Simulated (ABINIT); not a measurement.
A series of runs on MgO (Fm-3m).

The structure is cubic, space group Fm-3m (No. 225). The conventional cell has a = 4.194 Å, b = 4.194 Å, c = 4.194 Å, α = 90.00°, β = 90.00°, γ = 90.00°. Nearest to Mg lie 6 O at 2.10 Å. Nearest to O lie 6 Mg at 2.10 Å. Farther neighbours and most contacts between anions are not listed.

```xyz
2
Lattice="0.0000 2.0970 2.0970 2.0970 0.0000 2.0970 2.0970 2.0970 0.0000" Properties=species:S:1:pos:R:3 pbc="T T T"
Mg    0.0000    0.0000    0.0000
O     2.0970    2.0970    2.0970
```

The cell and positions are those that the Materials Project relaxed with its own functionals (PBE, PBE+U or r2SCAN), kept fixed.

One G0W0 run on PBE (6×6×6 mesh, 109 bands, screening to 244.9 eV, Godby-Needs plasmon pole) corrected all points of the mesh. The rows give the lowest empty level at some of them and its correction, each set counted from its own valence top. Program: ABINIT 10.8.3.

```csv
k point,PBE level (eV),correction (eV)
Γ,4.895,2.328
"(0.167, 0.167, 0.000)",6.788,2.601
"(0.500, 0.000, 0.000)",8.018,2.471
"(0.333, 0.333, 0.000)",9.455,2.827
"(0.500, 0.333, 0.167)",10.15,2.946
"(-0.333, 0.500, 0.167)",10.68,2.583
```

Question: Fit the values against the PBE level by a straight line and predict the withheld point, (-0.333, 0.167, 0.000) (PBE level = 9.11). How good is the prediction?

Least squares: the means are x = 8.331 and y = 2.626 eV; Σ(x − x̄)(y − ȳ) = 1.819 and Σ(x − x̄)² = 24.37, so the slope is 0.07465.

correction: 2.004 +0.0746 x eV, with an r.m.s. residual of 0.143 eV. It predicts 2.684 eV; the run gave 2.705 eV, a miss of +0.021 eV, 3 % of the range of the series. The miss is well under the scatter of the fit, which is partly luck.

A rigid shift has slope zero. Here the lowest empty band is stretched by 7.5 %, and over these points the correction spans 0.62 eV. The scatter about the line shows that the correction follows the character of each state, not its energy alone.

Limits: not at the basis limit.

Wall times in the study that this comes from, which may hold more runs than are used here (ABINIT, PBE, MgO, 2 atoms, cutoff 38 Ha), all on 8 MPI ranks of Arm Neoverse V2, shared host:

| run | k-mesh | bands | screening cutoff | frequencies | wall time |
| --- | --- | --- | --- | --- | --- |
| SCF | 8×8×8 | – | – | – | 2.9 s |
| states at fixed density | 6×6×6 | 117 | – | – | 5.5 s |
| screening | 6×6×6 | 109 | 9 Ha | plasmon pole | 33 s |
| G0W0 self-energy | 6×6×6 | 109 | 9 Ha | plasmon pole | 5.2 min |

Each time is that of one step. Some steps read the files of earlier runs, which need not all be listed here.

[Paths, hosts, dates, memory and timing lines, banners, echoed tables and standing remarks are left out of the program output.]

[Logs are printed without paths, hosts, clocks, repeated set-up lines and the standing remarks that a program may print on its own settings, such as how far it seeks lower states.]

[Runs of the session that timed out or met a known fault of the program may be left out.]

[Hosts, paths, dates, database ids (printed as entryN), source tags and the programs' standing remarks are cut or masked in the printed files.]

[G0W0 gaps are taken among the corrected bands and points alone; a level outside them can change the order at an edge.]

[Where the unnamed code stands beside ABINIT at settings called matched, ABINIT's density can come from a denser mesh and the files from another edition; pairs whose starting gaps differed by over 0.03 eV were left out, so agreement reads better than it is.]
